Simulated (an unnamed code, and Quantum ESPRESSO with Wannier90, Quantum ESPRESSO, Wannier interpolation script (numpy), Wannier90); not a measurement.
# CrB2 in the unnamed code and in Quantum ESPRESSO with Wannier90

The same cell of CrB2 goes through two programs. Which numbers are robust?

Main program and level: unnamed code, and Quantum ESPRESSO with Wannier90; PBE, plane waves, spinors with spin–orbit coupling; Wannier interpolation.

Most raw output is cut from this account.

**1. The starting structure**

The structure is hexagonal, space group P6/mmm (No. 191). The conventional cell has a = 2.970 Å, b = 2.970 Å, c = 3.070 Å, α = 90.00°, β = 90.00°, γ = 120.00°. Nearest to Cr lie 12 B at 2.30 Å. Nearest to B lie 3 B at 1.71 Å and 6 Cr at 2.30 Å. Farther neighbours are not listed.

The cell is taken from the Crystallography Open Database. 

**2. Self-consistent run, the unnamed code**

Anomalous and spin Hall currents need spin–orbit coupling here, so the states are spinors from the start. The run fixes the density and the energy scale for the windows of the Wannier step. With the coupling on, the direction of the moments lowers the symmetry and decides which components may be finite. A path through the zone is solved too, as a test for the model.

Starting order: parallel moments, majority spin along (0.00, 0.00, 1.00).

Contents of input.yaml:

```yaml
crystal:
  lattice:
    - [2.97, 0.0, 0.0]
    - [-1.485, 2.5720954492, 0.0]
    - [0.0, 0.0, 3.07]
  atoms:
    - { symbol: Cr, position: [0.0, 0.0, 0.0], spin: 2.5, spin_axis: [0.0, 0.0, 1.0] }
    - { symbol: B, position: [0.3333333333, 0.6666666667, 0.5] }
    - { symbol: B, position: [0.6666666667, 0.3333333333, 0.5] }
kpoints:
  mp_grid: { grid: [7, 7, 6] }
  band_path:
    path:
      - [0.0, 0.0, 0.0]
      - [0.5, 0.0, 0.0]
      - [0.3333333333, 0.3333333333, 0.0]
      - [0.0, 0.0, 0.0]
      - [0.0, 0.0, 0.5]
      - [0.5, 0.0, 0.5]
    npoints: 15
scf:
  occupations: { method: fermi_dirac, width: 0.05 }
  n_extra_bands: 24
  max_iter: 120
hamiltonian:
  xc: pbe
  pseudopotentials: { kind: nc_fr }
magnetization:
  noncollinear: true
  spin_orbit: true
basis:
  ecutwfc: 900.0
output:
  write_bands: true
  eigenvalues: true
checkpoint:
  write: ck
```

Command:

```
$ dft run input.yaml --threads 4 --pin off --max-ram 9216MiB --backend cpu --events-out ev --progress --plain --runs-dir out
```

Elapsed: 14 s, on 4 threads of Arm Neoverse V2, shared host; peak memory 0.54 GiB; 53 s of CPU time.

This step gave:

| Item | Value |
| --- | --- |
| Fermi energy | 16.56 eV |
| magnetization | 1.656 μB |

The run ends ferromagnetic, in the typed pattern.

The cutoff lies under the one recommended for these potentials, to save time; total energies need not be converged at it.

**3. Wannier functions**

The dense sums are done on a tight-binding model made from this coarse mesh. The frozen window covers the Fermi energy, where the model has to be best; the outer window reaches high to give the trial orbitals states to project on.

Trial orbitals: Cr 4s, Cr 4p, Cr 3d, B 2s and B 2p (34 spinor functions). The windows are counted from the Fermi energy of the run before: outer to 48.0 eV above it, frozen to 2.0 eV.

input.yaml, the sections that differ from step 2:

```yaml
kpoints:
  mp_grid: { grid: [7, 7, 6] }
checkpoint:
  read: ck
  post_process_only: true
output:
  wannier:
    kmesh: [4, 4, 4]
    projections:
      - { species: Cr, l: s, shell: 4 }
      - { species: Cr, l: p, shell: 4 }
      - { species: Cr, l: d, shell: 3 }
      - { species: B, l: s, shell: 2 }
      - { species: B, l: p, shell: 2 }
    seedname: w
    disentanglement: { window: [1.67, 64.56], frozen_window: [1.67, 18.56] }
# crystal, scf, hamiltonian, magnetization, basis: as in step 2
```

Wall time 21 s (4 threads); peak memory 0.71 GiB; 79 s of CPU time.

The run warns that some states missed the solver's threshold; the test on the path below shows whether that reached the model.

The run wrote the overlaps, projections and energies for the next step.

**4. Sums over the zone**

Now the model is summed over the zone. Several meshes show the convergence; the finer ones use the symmetry of the state to skip equivalent points.

A script picks the subspace from the projections, lowers the spread by a short descent, and takes spin and orbital operators from the orthonormalised projections. Pairs of states closer than 0.02 eV are damped in the spin and orbital sums (the key broadening serves the optics alone). Meshes are rounded to multiples of the Wannier mesh, and the results are averaged over the point group, which imposes its zeros and equalities. The tops of the windows are set anew from the energies on the Wannier mesh. Vectors are given as (σ_yz, σ_zx, σ_xy). The axis is that of the majority spin, which the programs print as a positive magnetization (up less down electrons); the magnetic moment of electrons points against their spin, so papers that count along it give the other sign.

Contents of berry.in:

```
seed = w
model = projections
fermi_energy = 16.55848
temperature = 100
threads = 4
electrons = 12
moments = 0.000 0.000 1.561  0.000 0.000 0.075  0.000 -0.000 0.075
meshes = 28 28 28  60 60 60  92 92 92
reduce_mesh = true
outer_window = 1.67 63.91
frozen_window = 1.67 18.56
subspace_iterations = 15
spread_steps = 150
start = atomic
broadening = 0.1
plane = -0.5 -0.0 -0.5  1 0 0  0 0 1
plane_points = 61
node_window = 0.2
node_mesh = 14
tight_binding_limit = true
bands_file = bands.tsv
path = 0 0 0  0.5 -0 0  0.33333333 0.33333333 0  0 0 0  0 0 0.5  0.5 -0 0.5
check_window = 1.5
```

Command:

```
$ python berry.py berry.in
```

The job ended after 82 s (4 threads; peak memory 0.34 GiB; 4 min of CPU time).

Counting electrons on the dense mesh moves the Fermi energy by -29 meV from the typed one; the mesh and smearing of the self-consistent run and the miss of the model all enter. All sums of the script use the moved value.

The model follows the run's bands within 1.5 eV of the Fermi energy to 33 meV r.m.s. and 204 meV at worst, inside the 50 and 400 meV that were set as limits.

On the meshes from coarse to fine the Hall conductivity along the spin axis at 100 K reads -406, -416 and -420 S/cm. The last step changes it by about 1 %, so at the Fermi energy the sum has settled for this model.

On the meshes from coarse to fine the spin Hall component z:xy at 100 K reads 158, 190 and 203 (hbar/e) S/cm. The last step changes it by about 6 %.

T = 100 K, mesh [92, 92, 92]. The anomalous Hall conductivity, xy by shift of the Fermi energy, zero at the neutral filling:

shift of the Fermi energy (eV), anomalous Hall conductivity, xy (S/cm) and a bar from the least value:
```
    -1.50         79 ######
    -1.35        227 #######
    -1.20        -53 #####
    -1.05       4510 ##############################
    -0.95        -64 #####
    -0.80        -91 #####
    -0.65      -1023 
    -0.50        -41 #####
    -0.35        231 #######
    -0.20        198 #######
    -0.05       -352 ####
     0.00       -420 ###
     0.05       -373 ####
     0.20         61 ######
     0.35         25 ######
     0.50        -34 #####
     0.65        -39 #####
     0.80       -307 ####
     0.95       -381 ###
     1.05       -461 ###
     1.20       -769 #
     1.35       -312 ####
     1.50       -488 ###
```

T = 100 K, mesh [92, 92, 92]. Spin Hall conductivity, z:xy against shift of the Fermi energy, zero at the neutral filling:

```
shift of the Fermi energy (eV)  spin Hall conductivity, z:xy ((hbar/e) S/cm)
                         -1.50                                         -66.2
                         -1.35                                         -55.6
                         -1.20                                           -53
                         -1.05                                         -55.7
                         -0.95                                         -97.3
                         -0.80                                          -336
                         -0.65                                          -584
                         -0.50                                          -337
                         -0.35                                          -226
                         -0.20                                          -178
                         -0.05                                          31.9
                          0.00                                           203
                          0.05                                           201
                          0.20                                         -27.2
                          0.35                                         -18.9
                          0.50                                         -22.3
                          0.65                                         -81.5
                          0.80                                          69.4
                          0.95                                          96.3
                          1.05                                           143
                          1.20                                           280
                          1.35                                           126
                          1.50                                          95.4
```

**5. SCF on spinors, Quantum ESPRESSO**

The second program starts from the same cell and the same pattern of moments (typed as fractions of the valence charge, somewhat larger).

Starting order: parallel moments, majority spin along (0.00, 0.00, 1.00).

Contents of scf.in:

```
&control
  calculation = 'scf', prefix = 'w', outdir = './tmp', pseudo_dir = './pseudo'
/
&system
  ibrav = 0, nat = 3, ntyp = 2
  ecutwfc = 71
  occupations = 'smearing', smearing = 'mv', degauss = 0.009996
  nbnd = 45
  noncolin = .true., lspinorb = .true.
  starting_magnetization(1) = 0.268, angle1(1) = 0.0000, angle2(1) = 0.0000
/
&electrons
  conv_thr = 1e-09, mixing_beta = 0.4, mixing_mode = 'local-TF', electron_maxstep = 100
/
CELL_PARAMETERS angstrom
 2.97000000 0.00000000 0.00000000
 -1.48500000 2.57209545 0.00000000
 0.00000000 0.00000000 3.07000000
ATOMIC_SPECIES
 Cr 1.0 Cr.upf
 B 1.0 B.upf
ATOMIC_POSITIONS crystal
 Cr 0.00000000 0.00000000 0.00000000
 B 0.33333333 0.66666667 0.50000000
 B 0.66666667 0.33333333 0.50000000
K_POINTS automatic
 7 7 6 0 0 0
```

Command:

```
$ OMP_NUM_THREADS=1 mpirun -n 4 pw.x -nk 4 -in scf.in > scf.out
```

Hardware: 4 MPI ranks.

Read from the output:

```yaml
fermi_energy: 16.55 eV
magnetization: 0, 0, 1.66 μB
absolute_magnetization: 1.83 μB
```

The run ends ferromagnetic, in the typed pattern.

**6. Non-self-consistent run**

This interface needs every point of a uniform mesh, without symmetry, and many empty states for the outer window.

Contents of nscf.in:

```
&control
  calculation = 'nscf', prefix = 'w', outdir = './tmp', pseudo_dir = './pseudo', verbosity = 'low'
/
&system
  ibrav = 0, nat = 3, ntyp = 2
  ecutwfc = 71
  occupations = 'smearing', smearing = 'mv', degauss = 0.009996
  nbnd = 78
  noncolin = .true., lspinorb = .true.
  starting_magnetization(1) = 0.268, angle1(1) = 0.0000, angle2(1) = 0.0000
  nosym = .true., noinv = .true.
/
&electrons
  conv_thr = 1e-09, mixing_beta = 0.4, mixing_mode = 'local-TF', electron_maxstep = 100, diago_full_acc = .true.
/
CELL_PARAMETERS angstrom
 2.97000000 0.00000000 0.00000000
 -1.48500000 2.57209545 0.00000000
 0.00000000 0.00000000 3.07000000
ATOMIC_SPECIES
 Cr 1.0 Cr.upf
 B 1.0 B.upf
ATOMIC_POSITIONS crystal
 Cr 0.00000000 0.00000000 0.00000000
 B 0.33333333 0.66666667 0.50000000
 B 0.66666667 0.33333333 0.50000000
K_POINTS crystal
64
 0.0000000000 0.0000000000 0.0000000000 0.01562500
 0.0000000000 0.0000000000 0.2500000000 0.01562500
 0.0000000000 0.0000000000 0.5000000000 0.01562500
 ... (the rest of the uniform mesh)
```

Command:

```
$ OMP_NUM_THREADS=1 mpirun -n 4 pw.x -nk 4 -in nscf.in > nscf.out
```

**7. Overlaps, projections and spin matrices**

Overlaps between neighbouring points give spreads and the position operator; the spin matrices serve the spin current.

Contents of pw2wan.in:

```
&inputpp
  outdir = './tmp', prefix = 'w', seedname = 'w'
  write_mmn = .true., write_amn = .true., write_spn = .true., spn_formatted = .true.
/
```

Command:

```
$ OMP_NUM_THREADS=1 mpirun -n 4 pw2wannier90.x -in pw2wan.in > pw2wannier90.out
```

**8. Wannier90**

Wannier90 first disentangles the subspace, then fixes the gauge.

Contents of w.win:

```
num_wann = 34
num_bands = 70
exclude_bands = 1-8
dis_win_max = 63.87
dis_froz_max = 18.55
dis_num_iter = 200
dis_conv_tol = 1e-7
dis_mix_ratio = 0.8
num_iter = 200
conv_tol = 1e-6
conv_window = 4
num_print_cycles = 50
guiding_centres = true
spinors = true
spn_formatted = true
write_u_matrices = true
begin projections
f=0.000000,0.000000,0.000000:s;p;d
f=0.333333,0.666667,0.500000:s;p
f=0.666667,0.333333,0.500000:s;p
end projections
begin unit_cell_cart
ang
 2.97000000 0.00000000 0.00000000
 -1.48500000 2.57209545 0.00000000
 0.00000000 0.00000000 3.07000000
end unit_cell_cart
begin atoms_frac
Cr 0.00000000 0.00000000 0.00000000
B 0.33333333 0.66666667 0.50000000
B 0.66666667 0.33333333 0.50000000
end atoms_frac
mp_grid = 4 4 4
begin kpoints
 0.0000000000 0.0000000000 0.0000000000
 0.0000000000 0.0000000000 0.2500000000
 0.0000000000 0.0000000000 0.5000000000
 ... (the rest of the uniform mesh)
end kpoints
```

Command:

```
$ OMP_NUM_THREADS=1 mpirun -n 4 wannier90.x w > wannier90.out
```

Read from the output:

| Quantity | Value |
| --- | --- |
| gauge-invariant spread | 17.18 Å² |
| diagonal spread | 0.002865 Å² |
| off-diagonal spread | 5.053 Å² |
| total spread | 22.24 Å² |

Interpolated by postw90 (geninterp) along a path through the zone, the model misses the run's bands near the Fermi energy by 38 meV r.m.s. (223 meV at most).

(Continued in part 2 of 2.)

[Logs and program files are shortened in this print: banners, set-up blocks, solver, clock and traceback lines can be left out without a mark of their own.]

[Logs are printed without paths, hosts, clocks, repeated set-up lines and the standing remarks that a program may print on its own settings, such as how far it seeks lower states.]

[Hosts, paths, dates, database ids (printed as entryN), source tags and the programs' standing remarks are cut or masked in the printed files.]

[Where a cell is said to come from a database of computed structures, the database is the Materials Project.]

[Lattice constants of own cells that a recipe calls measured were typed without a cited source.]

[This study's Quantum ESPRESSO runs used version 7.5.]
